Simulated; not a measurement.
# The self-interstitial P_i (4-fold void) in BP (F-43m) at charge 0, part 2 of 2

How does the lattice of BP (F-43m) respond to P_i (4-fold void) at charge 0, and which states lie at the filling edge? The model is a cell of 54 host atoms with 1 P put in.

Plane-wave PAW DFT, r2SCAN; relaxation and single points of a defect supercell.

So far: Set-up; Relaxation, r2SCAN.

## (2) Relaxation, r2SCAN (continued)

Level of this step: plane-wave PAW DFT, r2SCAN; relaxation of all atoms of a defect supercell; PAW set soft_1.

Step by step:

| step | energy less that of the first step (eV) | largest force component (eV/Å) |
| --- | --- | --- |
| 1 | 0.0000 | 3.3504 |
| 2 | -1.6760 | 1.8347 |
| 3 | -2.4712 | 1.3704 |
| 4 | -2.7912 | 1.5347 |
| 5 | -3.3245 | 1.4107 |
| 6 | -3.9249 | 1.5245 |
| 7 | -4.5321 | 1.0554 |
| 8 | -4.7983 | 0.7899 |
| 9 | -4.3459 | 1.9758 |
| 10 | -4.9159 | 0.6424 |
| 11 | -5.0253 | 0.4823 |
| 12 | -5.0998 | 0.2185 |
| 13 | -5.0831 | 0.6626 |
| 14 | -5.1261 | 0.1693 |
| 15 | -5.1292 | 0.2071 |
| 16 | -5.1339 | 0.2683 |
| 17 | -5.1117 | 0.4097 |
| 18 | -5.1351 | 0.2362 |
| 19 | -5.1294 | 0.1863 |
| 20 | -5.1370 | 0.0243 |
| 21 | -5.1303 | 0.1882 |
| 22 | -5.1372 | 0.0185 |

Relaxation steps 9, 13, 17, 19, 21 were tried and not accepted.

The atoms that moved most (Å, from the sites as typed, ahead of the random displacement, the mean shift of all atoms taken out):

| atom | dx | dy | dz | length |
| --- | --- | --- | --- | --- |
| P55 | 0.429 | -0.354 | -1.260 | 1.377 |
| P36 | -0.284 | -0.220 | -0.819 | 0.894 |
| B41 | -0.095 | -0.075 | 0.283 | 0.308 |
| B37 | 0.091 | 0.140 | 0.236 | 0.289 |
| B19 | 0.079 | -0.097 | -0.241 | 0.271 |
| B49 | -0.105 | 0.137 | -0.122 | 0.211 |
| P22 | -0.024 | -0.067 | 0.145 | 0.162 |
| P24 | 0.070 | 0.035 | 0.127 | 0.149 |

The largest force component ends at 0.0185 eV/Å, within the tolerance of 0.02 eV/Å. The energy fell by 5.14 eV, counted from the randomly displaced start.

Neighbours of P55 at the end:

| atom | distance (Å) |
| --- | --- |
| B37 | 1.847 |
| B41 | 1.910 |
| P36 | 1.966 |
| P24 | 2.391 |
| P22 | 2.471 |
| B19 | 2.658 |
| B47 | 2.703 |
| P6 | 2.756 |

Among the bonds that opened: P36–B37 1.96 to 3.05 Å.

Among the atoms that came to bonding distance: P36–P55 1.97 Å (from 2.27).

## (3) Single point on the relaxed structure

This run also reports how far each state near the gap is spread, and the spin density at the nuclei.

File q0_M1.point/input.yaml:

```yaml
crystal:
  checkpoint: "../q0_M1.relax.run"
  host: checkpoint
basis:
  ecutwfc: 500
  xc_grid: 2
hamiltonian:
  xc: r2scan
  pseudopotentials: { kind: paw, paw: { folder: soft_1 } }
kpoints:
  mp_grid: { grid: [2, 2, 2], shift: [0.5, 0.5, 0.5] }
magnetization:
  spin_polarized: true
  initial_magnetization: 1
  spin_locking: { lock_magnetization: hard }
scf:
  occupations: { method: fixed }
  max_iter: 80
output:
  forces: true
  eigenvalues: true
  charged_corrections:
    epsilon: 9.31
    static_epsilon: 9.42
    defect_position: [0.75, 0.083333, 0.75]
  eigenstates: { localisation: true }
  populations: true
  efg: {}
checkpoint:
  read: "../q0_M1.relax.run"
  write: "../q0_M1.point.run"
  compress: false
  write_wavefunctions: false
  write_every: 100000
```

Command:

```console
$ dft run input.yaml --threads 4 --pin off --max-ram 7536MiB --backend cpu --events-out ev --progress --plain --runs-dir out
```

Numbers of over 12 decimals in the logs are rounded to 6 here.

Output:

```text
[...]
crystal.checkpoint: the structure is that of <dir>, a `relax` run, at its step 22: its result, under r2scan at a charge of 0 e; 55 atoms read, 0 with a starting moment; crystal.structure_sha256 for this input is
[...]
Crystal: 55 atoms, lattice volume = 630.129 Å³
Basis set: ecut = 500 eV, 16049 PW (Γ), exchange–correlation on 144×144×144 points (8 copies of the dense FFT grid, shifted against one another)
Bands: 166, of which v1, the nominal top of the filled ones, is band 111 counted from 1 (110 counted from 0)
Symmetry: 1 space group operations
[...]
k-points: 4 of 8 (time reversal used)
[...]
Stability of the state it starts from, as read at its close in the collinear treatment: not read, because the mixer in use, unlike msr1, does not test its closes by its own steps (another_mixer); its run was given moments
Starting moments: Σ|m| = 1 μB on 55 of 55 sites; this step starts from the density that it was given
[...]
SCF iter   1: F=—  HF=-25501.437128 eV  |F-HF|=—  |Δ(HF+E_count)|=         —  Δρ=3.53e-7 (↑3.53e-7 ↓3.45e-7)  dr2=2.31e-9  dr2_τ=1.23e-11  dr2_m=2.11e-11  M=1.000 μB ∫|m|=1.126 μB  β_m=1.20  ethr=3.31e-12  ⟨swp⟩=3.5  Hψ=3111  notcnv=0
[...]
SCF iter   2: F=-25501.437128 eV  HF=-25501.437128 eV  |F-HF|=8.95e-10  |Δ(HF+E_count)|=  7.57e-10  Δρ=2.67e-7 (↑2.67e-7 ↓2.65e-7)  dr2=1.38e-9  dr2_τ=6.48e-12  dr2_m=2.93e-12  M=1.000 μB ∫|m|=1.126 μB  ethr=1.05e-12  ⟨swp⟩=2.0  Hψ=2244  notcnv=0
SCF 1 converged in 2 iterations: F = -25501.437128 eV  dr2 = 1.38e-9
[...]
this state was not tested for a lower state beside it, because the mixer in use, unlike msr1, does not test its closes by its own steps (another_mixer; see scf.mixing.algorithm and scf.lower_state_search)
SCF converged after 2 iterations
Magnetization: 1.0000 μB (111.0000 up, 110.0000 down)
Absolute magnetization: 1.1287 μB (∫|ρ↑−ρ↓|, with the PAW one-centre terms)
[...]
Per-site moments (μB) at R_I (Å): [(0.00709293, 0.780071), (0.000364281, 0.805798), (0.010208, 0.790654), [... 52 left out ...]
Free energy (F): -25501.437128 eV
[...]
Internal energy: -25501.437128 eV  (E = F + TS)
E sigma→0 (E₀):  -25501.437128 eV
Fermi energy:    10.067804 (↑ 10.098487, ↓ 9.695543) eV
[...]
--- Forces (eV/Å), atoms counted from 1 ---
  atom   1  B      0.00012696    -0.00135890    -0.00275445
  atom   2  P     -0.00044801     0.00347249    -0.00494226
  [... 2 atoms left out ...]
  atom   5  B      0.00200606     0.00039551     0.00254181
  [... 16 atoms left out ...]
  atom  22  P      0.00021278     0.00572220    -0.00436324
  [... 1 atom left out ...]
  atom  24  P     -0.00885238     0.00333894    -0.00334392
  [... 12 atoms left out ...]
  atom  37  B     -0.00035433     0.00520442    -0.00020331
  [... 2 atoms left out ...]
  atom  40  P      0.00166159    -0.00289783    -0.00036744
  atom  41  B     -0.00091869     0.00036564     0.00067866
  [... 5 atoms left out ...]
  atom  47  B      0.00560681    -0.00220475     0.00212305
  [... 4 atoms left out ...]
  atom  52  P      0.00461252     0.00279907    -0.00718881
  [... 1 atom left out ...]
  atom  54  P     -0.00290760    -0.00580608    -0.00749567
  atom  55  P      0.00765422    -0.00333216     0.01839637
  max |Σ_I F_I| component: 3.12e-3 eV/Å
--- PAW observables at the nuclei: V_zz in 10²¹ V/m², potentials from the cell's mean, atoms counted from 1 ---
  [... 8 lines on atoms farther from the defect left out ...]
  atom   5  B  V_zz =    +0.056620   η = 0.9687   by run symmetry: allowed
            electrostatic potential = -326.165553 V   contact ρ = 485.131305 e/Å³   contact ρ_s (e/Å³): all electrons -0.007136, valence -0.006496
  [... 32 lines on atoms farther from the defect left out ...]
  atom  22  P  V_zz =    -1.757985   η = 0.6444   by run symmetry: allowed
[...]
atom  24  P  V_zz =    -1.929509   η = 0.3650   by run symmetry: allowed
[...]
atom  37  B  V_zz =    -0.303769   η = 0.7685   by run symmetry: allowed
[...]
atom  40  P  V_zz =    +0.183367   η = 0.4156   by run symmetry: allowed
[...]
atom  41  B  V_zz =    -0.511483   η = 0.5267   by run symmetry: allowed
[...]
atom  47  B  V_zz =    -0.216462   η = 0.8267   by run symmetry: allowed
[...]
atom  52  P  V_zz =    +0.807414   η = 0.5279   by run symmetry: allowed
[...]
atom  54  P  V_zz =    -1.152528   η = 0.9612   by run symmetry: allowed
[...]
atom  55  P  V_zz =    -5.696999   η = 0.2832   by run symmetry: allowed
[...]
--- Band table (eV; the first three rows and the last of 8) ---
[...]
[... further k-points left out ...]
--- Löwdin populations: 55 sites ---
  site symbol       q [e]    m [muB]
     0      B      3.6749     0.0155
     1      P      4.2931     0.0010
  [... 2 atoms left out ...]
     4      B      3.6479    -0.0002
  [... 16 atoms left out ...]
    21      P      4.2402     0.0187
  [... 1 atom left out ...]
    23      P      4.2480     0.0073
  [... 12 atoms left out ...]
    36      B      3.6772     0.0409
  [... 2 atoms left out ...]
    39      P      4.2980     0.0004
    40      B      3.6347     0.0447
  [... 5 atoms left out ...]
    46      B      3.6382    -0.0002
  [... 4 atoms left out ...]
    51      P      4.2566     0.0117
  [... 1 atom left out ...]
    53      P      4.2484     0.0000
    54      P      4.6316     0.0924
  spilling = 0.009399 (of n_electrons = 221.000000)
```

Run time: 58 s. Hardware: 4 threads of Arm Neoverse V1, shared host; peak memory 3 GiB; 3.8 min of CPU time.

From eigenstates.tsv, first k-point; energies on the run's zero. The participation number counts the atoms that a state is spread over, of 55; bands count from 0.

| spin | band | energy (eV) | occupation | participation | largest share on | share |
| --- | --- | --- | --- | --- | --- | --- |
| down | 104 | 8.311 | 1.00 | 52.5 | B37 | 0.03 |
| down | 105 | 8.399 | 1.00 | 51.3 | B41 | 0.03 |
| down | 106 | 8.749 | 1.00 | 20.8 | P55 | 0.13 |
| down | 107 | 9.058 | 1.00 | 30.6 | P55 | 0.12 |
| down | 108 | 9.218 | 1.00 | 52.9 | B45 | 0.03 |
| down | 109 | 9.400 | 1.00 | 19.6 | P55 | 0.18 |
| down | 110 | 10.037 | 0.00 | 9.6 | P36 | 0.29 |
| down | 111 | 11.161 | 0.00 | 51.5 | P36 | 0.04 |
| down | 112 | 11.385 | 0.00 | 52.5 | P26 | 0.03 |
| down | 113 | 11.443 | 0.00 | 50.6 | B19 | 0.04 |
| down | 114 | 11.546 | 0.00 | 50.4 | P20 | 0.03 |
| up | 105 | 8.359 | 1.00 | 51.6 | P36 | 0.03 |
| up | 106 | 8.570 | 1.00 | 16.9 | P36 | 0.16 |
| up | 107 | 8.963 | 1.00 | 20.9 | P55 | 0.15 |
| up | 108 | 9.127 | 1.00 | 46.1 | P36 | 0.07 |
| up | 109 | 9.304 | 1.00 | 44.4 | P55 | 0.07 |
| up | 110 | 9.424 | 1.00 | 17.4 | P36 | 0.14 |
| up | 111 | 11.126 | 0.00 | 50.5 | P36 | 0.04 |
| up | 112 | 11.361 | 0.00 | 52.3 | P26 | 0.03 |
| up | 113 | 11.419 | 0.00 | 50.7 | B19 | 0.03 |
| up | 114 | 11.519 | 0.00 | 50.6 | P20 | 0.03 |
| up | 115 | 11.642 | 0.00 | 50.5 | P50 | 0.03 |

Valence electrons by atom (Löwdin), nearest atoms first, with the excess over far atoms of the same element, which can also hold differences between inequivalent host sites (the log counts sites from 0):

| atom | distance from the centre (Å) | electrons | excess |
| --- | --- | --- | --- |
| P55 | 1.38 | 4.632 | 0.348 |
| B41 | 1.93 | 3.635 | -0.004 |
| B37 | 1.98 | 3.677 | 0.038 |
| B47 | 2.02 | 3.638 | -0.001 |
| B5 | 2.02 | 3.648 | 0.009 |
| P54 | 2.30 | 4.248 | -0.035 |
| P52 | 2.31 | 4.257 | -0.027 |
| P40 | 2.32 | 4.298 | 0.014 |

The largest moments in the atoms' spheres: P36 0.13, B41 0.03, P55 0.03, B43 0.02, B37 0.02, B19 0.02 μB.

Isotropic hyperfine couplings from the contact spin densities (Fermi contact term with core polarisation, no dipolar part), the largest:

| atom | isotope | distance from the centre (Å) | contact spin density (e/Å³) | A (MHz) |
| --- | --- | --- | --- | --- |
| P36 | 31P | 3.11 | 2.09 | 560.0 |
| P55 | 31P | 1.38 | 0.606 | 162.7 |
| P34 | 31P | 3.86 | 0.501 | 134.6 |
| P26 | 31P | 5.04 | 0.243 | 65.1 |
| P14 | 31P | 5.03 | 0.238 | 64.0 |
| P30 | 31P | 5.01 | 0.224 | 60.2 |
| P18 | 31P | 4.97 | 0.166 | 44.7 |
| B41 | 11B | 1.93 | 0.184 | 39.1 |
| B43 | 11B | 3.79 | 0.127 | 27.0 |
| B19 | 11B | 4.04 | 0.107 | 22.7 |

## (4) Summary of results

| Quantity | Value |
| --- | --- |
| charge | 0 |
| total moment | 1.00 μB, locked in the input |
| energy gained in the first finished relaxation of this state as set up | 5.14 eV, from the start as set up |
| largest displacement from the places given at the start | 1.38 Å |
| neighbours of P55 | B 1.85, B 1.91, P 1.97, P 2.39, P 2.47, B 2.66, B 2.70 Å |
| states at the filling edge | highest filled above lowest empty |

In words: At charge 0 the cell relaxes by 5.14 eV from its start (a figure that depends in part on that start) in its first finished relaxation; after the last one (r2SCAN) atoms stand up to 1.38 Å from the places given at the start. The energy fell by 5.137 eV from the randomly displaced start; against the sites as typed, P55 ends farthest off, by 1.38 Å, once the mean shift is taken out. P55 ends 1.38 Å from where it was put, so the defect's name tells the start alone. Under r2SCAN at a 2×2×2 shifted mesh, the highest filled level lies above the lowest empty one, over k-points or spin channels, which fixed occupations don't describe. Keep in mind: r2SCAN makes the gap too small and tends to spread out bound carriers.

[Logs are printed without paths, hosts, clocks, repeated set-up lines and the standing remarks that a program may print on its own settings, such as how far it seeks lower states.]

[Hosts, paths, dates, database ids (printed as entryN), source tags and the programs' standing remarks are cut or masked in the printed files.]

[A defect's name tells the site on which it was built; relaxed atoms can leave that site.]

[For some hosts the program warned that the k-mesh of the response run may be too coarse for force constants and the static dielectric constant; such warnings are not shown here.]
